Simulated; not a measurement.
# B_C (−1) in a 108-atom cell of SiC (P6_3mc), part 2 of 2

One charge state (−1) of a substitutional impurity in SiC (P6_3mc), run in a cell of 108 host atoms with 1 C taken out and 1 B put in.

Plane-wave PAW DFT, r2SCAN; relaxation and single points of a defect supercell at fixed charge in a uniform background.

So far: Starting point; Geometry, r2SCAN.

**3. Single point on the relaxed structure**

Level of this step: plane-wave PAW DFT, r2SCAN; single point of a charged defect supercell on the structure relaxed with r2SCAN; PAW set soft_1.

The relaxed structure is kept and the sampling changed to a 2×2×2 shifted mesh. This run also reports how far each state near the gap is spread.

The sampling is now a 2×2×2 shifted mesh.

The input, qm1.point/input.yaml:

```yaml
crystal:
  checkpoint: "../qm1.relax.run"
  host: checkpoint
total_charge: -1
basis:
  ecutwfc: 500
  xc_grid: 2
hamiltonian:
  xc: r2scan
  pseudopotentials: { kind: paw, paw: { folder: soft_1 } }
kpoints:
  mp_grid: { grid: [2, 2, 2], shift: [0.5, 0.5, 0.5] }
scf:
  occupations: { method: fermi_dirac, width: 0.01 }
  max_iter: 80
output:
  forces: true
  eigenvalues: true
  charged_corrections:
    epsilon: [7.09, 7.09, 7.35]
    static_epsilon: [10.43, 10.43, 10.95]
    defect_position: [0.555556, 0.444444, 0.541528]
  eigenstates: { localisation: true }
  populations: true
  band_densities: [{ bands: [v1, v1] }, { bands: [c1, c1] }]
  write_density: true
  write_potential: true
  volumetric_format: npy
checkpoint:
  read: "../qm1.relax.run"
  write: "../qm1.point.run"
  compress: false
  write_wavefunctions: false
  write_every: 100000
```

Command:

```bash
$ dft run input.yaml --threads 4 --pin off --max-ram 15073MiB --backend cpu --events-out ev --progress --plain --runs-dir out
```

Numbers of over 12 decimals in the logs are rounded to 6 here.

Log:

```text
[...]
crystal.checkpoint: the structure is that of <dir>, a `relax` run, at its step 6: its result, under r2scan at a charge of -1 e; 108 atoms read, 0 with a starting moment; crystal.structure_sha256 for this input is
[...]
Crystal: 108 atoms, lattice volume = 1116.095 Å³
Basis set: ecut = 500 eV, 28399 PW (Γ), exchange–correlation on 144×144×240 points (8 copies of the dense FFT grid, shifted against one another)
Bands: 324, of which v1, the nominal top of the filled ones, is band 216 counted from 1 (215 counted from 0)
Symmetry: 1 space group operations
[...]
k-points: 4 of 8 (time reversal used)
[...]
SCF iter   6: F=-48024.580108 eV  HF=-48024.580108 eV  |F-HF|=2.31e-9  |Δ(HF+E_count)|=   1.29e-7  Δρ=1.45e-6  dr2=2.38e-8  dr2_τ=2.25e-9  ethr=2.31e-11  ⟨swp⟩=16.0  Hψ=10088  notcnv=0
SCF 1 converged in 6 iterations: F = -48024.580108 eV  dr2 = 2.38e-8
[...]
SCF converged after 6 iterations
Free energy (F): -48024.580108 eV
[...]
Internal energy: -48024.580108 eV  (E = F + TS)
E sigma→0 (E₀):  -48024.580108 eV
Fermi energy:    10.896725 eV
[...]
--- Forces (eV/Å), atoms counted from 1 ---
  atom   1  Si     0.04269543    -0.02389885     0.03934982
  atom   2  Si    -0.04754682     0.02150013     0.02890055
  [... 8 atoms left out ...]
  atom  11  C     -0.06008823    -0.01717197    -0.02576341
  [... 35 atoms left out ...]
  atom  47  C     -0.02193335     0.01160192    -0.01444917
  [... 3 atoms left out ...]
  atom  51  Si     0.04243257    -0.01817193     0.02300008
  [... 1 atom left out ...]
  atom  53  Si     0.03988150    -0.04216110     0.03875471
  [... 5 atoms left out ...]
  atom  59  B     -0.05301889     0.02414645    -0.05475469
  [... 11 atoms left out ...]
  atom  71  C     -0.05218357     0.00240485    -0.03670488
  [... 17 atoms left out ...]
  atom  89  Si     0.01341788    -0.00808366     0.04598147
  [... 5 atoms left out ...]
  atom  95  C     -0.02625967     0.00800536    -0.01680079
  [... 5 atoms left out ...]
  atom 101  Si     0.05592705    -0.01011209     0.04464172
  [... 5 atoms left out ...]
  atom 107  C     -0.01896555     0.05310574    -0.02388549
  [... 1 atom left out ...]
  max |Σ_I F_I| component: 7.79e-2 eV/Å
[...]
F Makov-Payne    = n/a  (the rows are of the electrons' constant alone; dft place-levels tells what screens the charge)
[...]
--- Band table (eV) ---
[...]
[... further k-points left out ...]
--- Löwdin populations: 108 sites ---
  site symbol       q [e]
     0     Si      2.9396
     1     Si      2.9372
  [... 8 atoms left out ...]
    10      C      4.9778
  [... 35 atoms left out ...]
    46      C      4.9776
  [... 3 atoms left out ...]
    50     Si      3.0413
  [... 1 atom left out ...]
    52     Si      3.0383
  [... 5 atoms left out ...]
    58      B      4.1259
  [... 11 atoms left out ...]
    70      C      4.9775
  [... 17 atoms left out ...]
    88     Si      3.0387
  [... 5 atoms left out ...]
    94      C      4.9776
  [... 5 atoms left out ...]
   100     Si      3.0383
  [... 5 atoms left out ...]
   106      C      4.9778
  [... 1 atom left out ...]
  spilling = 0.010174 (of n_electrons = 432.000000)
--- Band densities, each state counted as filled ---
  window                                       electrons  max residual (eV)  cut levels
  bands: [v1, v1]                               2.000000             1.6e-9           0
  bands: [c1, c1]                               2.000000             2.9e-4           0
```

Run time: 3.8 min. Hardware: 4 threads of Intel Xeon Platinum 8259CL at 2.50GHz (Skylake/Cascade Lake), shared host; peak memory 8.1 GiB; 14 min of CPU time.

Under r2SCAN at a 2×2×2 shifted mesh the largest force component on this structure is 0.09 eV/Å.

From eigenstates.tsv, first k-point; energies on the run's zero. The participation number counts the atoms that a state is spread over, of 108; bands count from 0.

```csv
spin,band,energy (eV),occupation,participation,largest share on,share
both,210,8.786,2.00,73.3,C71,0.03
both,211,8.874,2.00,70.0,C81,0.03
both,212,8.989,2.00,72.4,C35,0.03
both,213,9.221,2.00,17.9,B59,0.19
both,214,9.448,2.00,15.9,B59,0.20
both,215,9.546,2.00,13.4,B59,0.21
both,216,12.202,0.00,79.5,Si4,0.02
both,217,12.228,0.00,84.3,Si76,0.02
both,218,12.528,0.00,85.8,Si75,0.02
both,219,12.563,0.00,77.9,Si27,0.03
both,220,12.793,0.00,100.6,Si76,0.01
```

Under r2SCAN at the first k-point of a 2×2×2 shifted mesh, the highest filled state is spread over 13 of 108 atoms, and the lowest empty one, 2.66 eV above it, is spread over 79 of 108 atoms.

Löwdin populations of the atoms near the centre, and their excess over far atoms of the same element, which can also hold differences between inequivalent host sites (the log counts sites from 0):

```csv
atom,distance from the centre (Å),electrons,excess
B59,0.00,4.126,-
Si89,1.90,3.039,0.089
Si53,1.90,3.038,0.089
Si101,1.90,3.038,0.089
Si51,1.91,3.041,0.092
C11,3.10,4.978,-0.004
C107,3.10,4.978,-0.004
C47,3.10,4.978,-0.005
```

Smooth density of the highest filled band in the ac plane at fractional y = 0.444, through the centre, with atoms of Si and C and B within 0.45 Å of it.

Values in units of 1e-2 Å⁻³, 13 rows by 16 columns, each cell a mean:
```
0.0 0.0 0.0 0.0 0.0 0.0 0.0 0.0 0.0 0.0 0.0 0.0 0.0 0.0 0.0 0.0
0.0 0.0 0.0 0.0 0.0 0.0 0.0 0.0 0.0 0.0 0.0 0.0 0.0 0.0 0.0 0.0
0.0 0.0 0.0 0.0 0.0 0.0 0.0 0.0 0.0 0.0 0.0 0.0 0.0 0.0 0.0 0.0
0.2 0.1 0.1 0.0 0.1 0.1 0.3 0.4 0.2 0.1 0.4 0.3 0.1 0.0 0.0 0.1
0.1 0.1 0.1 0.0 0.1 0.1 0.2 0.4 0.3 0.1 0.2 0.2 0.1 0.1 0.0 0.1
0.7 0.6 2.3 2.0 2.6 0.6 1.4 5.0 5.6 4.3 4.9 1.6 0.4 2.7 1.8 2.3
0.8 0.7 1.4 0.8 1.8 0.5 1.6 4.3 2.8 3.2 5.3 2.1 0.4 1.5 0.9 1.7
0.1 0.1 0.0 0.0 0.0 0.1 0.2 0.2 0.1 0.1 0.2 0.2 0.1 0.0 0.0 0.0
0.1 0.2 0.2 0.0 0.1 0.1 0.3 0.4 0.2 0.1 0.4 0.2 0.1 0.1 0.0 0.1
0.0 0.0 0.0 0.1 0.0 0.0 0.0 0.0 0.0 0.0 0.0 0.0 0.0 0.1 0.1 0.0
0.0 0.0 0.1 0.1 0.1 0.0 0.0 0.1 0.1 0.1 0.1 0.0 0.0 0.1 0.2 0.1
0.0 0.0 0.0 0.0 0.0 0.0 0.0 0.0 0.0 0.0 0.0 0.0 0.0 0.0 0.0 0.0
0.0 0.0 0.0 0.0 0.0 0.0 0.0 0.0 0.0 0.0 0.0 0.0 0.0 0.0 0.0 0.0
```
Columns run along a (9.2 Å), rows up along c (15.1 Å). Atoms in or near the plane, at fractional coordinates: Si at (0.22, 0.33), Si at (0.22, 0.67), C at (0.22, 0.21), C at (0.22, 0.54), Si at (0.56, 0.33), Si at (0.56, 0.67), C at (0.56, 0.21), B at (0.56, 0.54), Si at (0.89, 0.33), Si at (0.89, 0.67), C at (0.89, 0.21), C at (0.89, 0.54).

Smooth density of the lowest empty band in the ac plane at fractional y = 0.444, through the centre, with atoms of Si and C and B within 0.45 Å of it.

Values in units of 1e-3 Å⁻³, 13 rows by 16 columns, each cell a mean:
```
2.0 1.5 4.1 5.2 5.2 3.2 1.1 2.7 3.8 3.9 3.0 1.3 3.1 5.5 5.8 4.9
0.5 0.5 0.5 0.5 0.5 0.4 0.4 0.4 0.4 0.4 0.4 0.5 0.6 0.6 0.6 0.5
0.9 0.8 1.2 1.5 1.4 0.9 0.6 0.8 0.7 0.7 0.8 0.8 1.3 1.8 1.8 1.5
0.4 0.3 0.6 1.5 1.3 0.5 0.2 0.4 0.6 0.7 0.4 0.3 0.3 1.0 1.8 1.0
1.1 1.0 0.9 0.5 0.8 1.0 0.9 1.0 0.6 0.3 0.5 0.5 0.7 0.7 0.5 1.1
0.3 0.3 0.5 0.8 0.9 0.4 0.3 0.6 0.7 0.4 0.4 0.2 0.3 1.1 0.7 0.4
0.5 0.7 0.7 1.2 1.1 0.5 0.5 0.7 0.7 0.6 0.6 0.8 0.7 1.1 1.1 0.5
0.6 0.7 1.5 2.4 2.0 1.0 0.4 0.8 1.5 1.5 1.0 0.7 1.1 2.1 2.4 1.4
1.2 1.5 2.0 1.4 1.2 1.1 1.0 1.6 1.4 1.2 1.5 1.4 1.8 1.9 1.3 1.2
2.1 2.7 2.8 2.0 2.0 1.7 1.9 2.2 2.3 1.4 2.2 2.9 2.9 2.8 2.0 1.6
3.9 3.2 2.2 4.9 6.1 3.6 4.0 2.7 3.6 5.1 3.8 3.2 2.0 3.8 5.5 4.2
5.5 4.8 1.2 0.3 1.4 4.4 6.1 2.7 0.4 0.8 2.6 4.2 2.7 0.6 0.5 2.3
1.8 2.0 3.0 3.4 3.7 2.6 1.4 2.7 2.7 2.7 2.6 1.5 2.4 3.5 3.7 3.3
```
Columns run along a (9.2 Å), rows up along c (15.1 Å). Atoms in or near the plane, at fractional coordinates: Si at (0.22, 0.33), Si at (0.22, 0.67), C at (0.22, 0.21), C at (0.22, 0.54), Si at (0.56, 0.33), Si at (0.56, 0.67), C at (0.56, 0.21), B at (0.56, 0.54), Si at (0.89, 0.33), Si at (0.89, 0.67), C at (0.89, 0.21), C at (0.89, 0.54).

Valence density in the ac plane at fractional y = 0.444, through the centre, with atoms of Si and C and B within 0.45 Å of it. It is the smooth field of the valence electrons, not physical close to the nuclei.

Values in e/Å³, 13 rows by 16 columns, each cell a mean:
```
0.3 0.3 0.1 0.1 0.1 0.2 0.3 0.2 0.1 0.1 0.2 0.3 0.2 0.1 0.1 0.1
0.6 0.6 0.2 0.1 0.1 0.4 0.7 0.4 0.1 0.1 0.3 0.6 0.5 0.2 0.1 0.2
0.3 0.3 0.2 0.1 0.1 0.3 0.4 0.2 0.1 0.1 0.2 0.4 0.3 0.1 0.1 0.1
0.4 0.4 0.3 0.2 0.3 0.4 0.4 0.4 0.3 0.2 0.4 0.4 0.4 0.3 0.2 0.3
0.3 0.3 0.4 0.3 0.3 0.3 0.2 0.3 0.4 0.3 0.3 0.3 0.3 0.3 0.3 0.3
0.3 0.2 0.7 1.4 1.1 0.3 0.2 0.4 0.7 0.7 0.5 0.2 0.3 1.0 1.4 0.8
0.3 0.3 0.6 0.9 0.7 0.4 0.3 0.4 0.5 0.5 0.5 0.3 0.3 0.7 0.9 0.6
0.3 0.3 0.2 0.2 0.2 0.3 0.3 0.2 0.2 0.2 0.2 0.3 0.3 0.2 0.2 0.2
0.4 0.4 0.4 0.2 0.3 0.4 0.4 0.4 0.3 0.2 0.4 0.4 0.4 0.3 0.2 0.4
0.2 0.2 0.5 1.0 0.7 0.3 0.1 0.3 0.9 0.9 0.4 0.1 0.2 0.7 1.0 0.5
0.4 0.3 0.8 1.3 1.1 0.5 0.3 0.6 1.2 1.3 0.7 0.3 0.4 1.1 1.3 0.9
0.2 0.3 0.2 0.1 0.1 0.2 0.3 0.2 0.1 0.1 0.2 0.3 0.2 0.2 0.1 0.2
0.6 0.7 0.3 0.1 0.1 0.5 0.7 0.4 0.1 0.1 0.3 0.7 0.5 0.2 0.1 0.2
```
Columns run along a (9.2 Å), rows up along c (15.1 Å). Atoms in or near the plane, at fractional coordinates: Si at (0.22, 0.33), Si at (0.22, 0.67), C at (0.22, 0.21), C at (0.22, 0.54), Si at (0.56, 0.33), Si at (0.56, 0.67), C at (0.56, 0.21), B at (0.56, 0.54), Si at (0.89, 0.33), Si at (0.89, 0.67), C at (0.89, 0.21), C at (0.89, 0.54).

From the caveats of place-levels on the r2SCAN run of this state at a 2×2×2 shifted mesh, each cut to its opening words:

- charge −1: it parts from the run at its places by a charge that spreads by about 1.9 Å along one vector (1.4 Å or more is wide), by its potential at epsilon [7.09, 7.09, [...]

**4. What came out**

```
charge                                                                 : −1
total moment                                                           : none, the run has no spin polarisation
energy gained in the first finished relaxation of this state as set up : 3.36 eV, from the randomly displaced start
largest displacement from the ideal sites                              : 0.03 Å
neighbours of B59                                                      : Si 1.90, Si 1.90, Si 1.90, Si 1.91, C 3.10, C 3.10, C 3.10, C 3.10, C 3.10, C 3.10, C 3.11, C 3.11, C 3.11, C 3.11 Å
move of B59 off its site                                               : 0.00 Å
highest filled state at the first k-point                              : spread over 13 of 108 atoms
lowest empty state at the first k-point                                : 2.66 eV above it, spread over 79 of 108 atoms
```

What this shows: At charge −1 the cell relaxes by 3.36 eV from its start (a figure that depends in part on that start) in its first finished relaxation; after the last one (r2SCAN) atoms stand up to 0.03 Å from the ideal sites; at the first k-point the highest filled state is spread over 13 of 108 atoms and the lowest empty one lies 2.66 eV above it. place-levels (r2SCAN) holds charge −1 at 0 μB, and puts (0/−1) at 0.34 eV above the valence top, with a gap of 2.37 eV. The energy fell by 3.360 eV from the randomly displaced start; against the sites as typed, C45 ends farthest off, by 0.03 Å. Against a neutral run at the same places, place-levels reads the difference in charge as wide (1.95 Å where it is widest against the cell, wide from 1.39 Å); the carrier so read can be that of either run. Limits: r2SCAN makes the gap too small and tends to spread out bound carriers.

[Logs are printed without paths, hosts, clocks, repeated set-up lines and the standing remarks that a program may print on its own settings, such as how far it seeks lower states.]

[Hosts, paths, dates, database ids (printed as entryN), source tags and the programs' standing remarks are cut or masked in the printed files.]

[A defect's name tells the site on which it was built; relaxed atoms can leave that site.]

[For some hosts the program warned that the k-mesh of the response run may be too coarse for force constants and the static dielectric constant; such warnings are not shown here.]
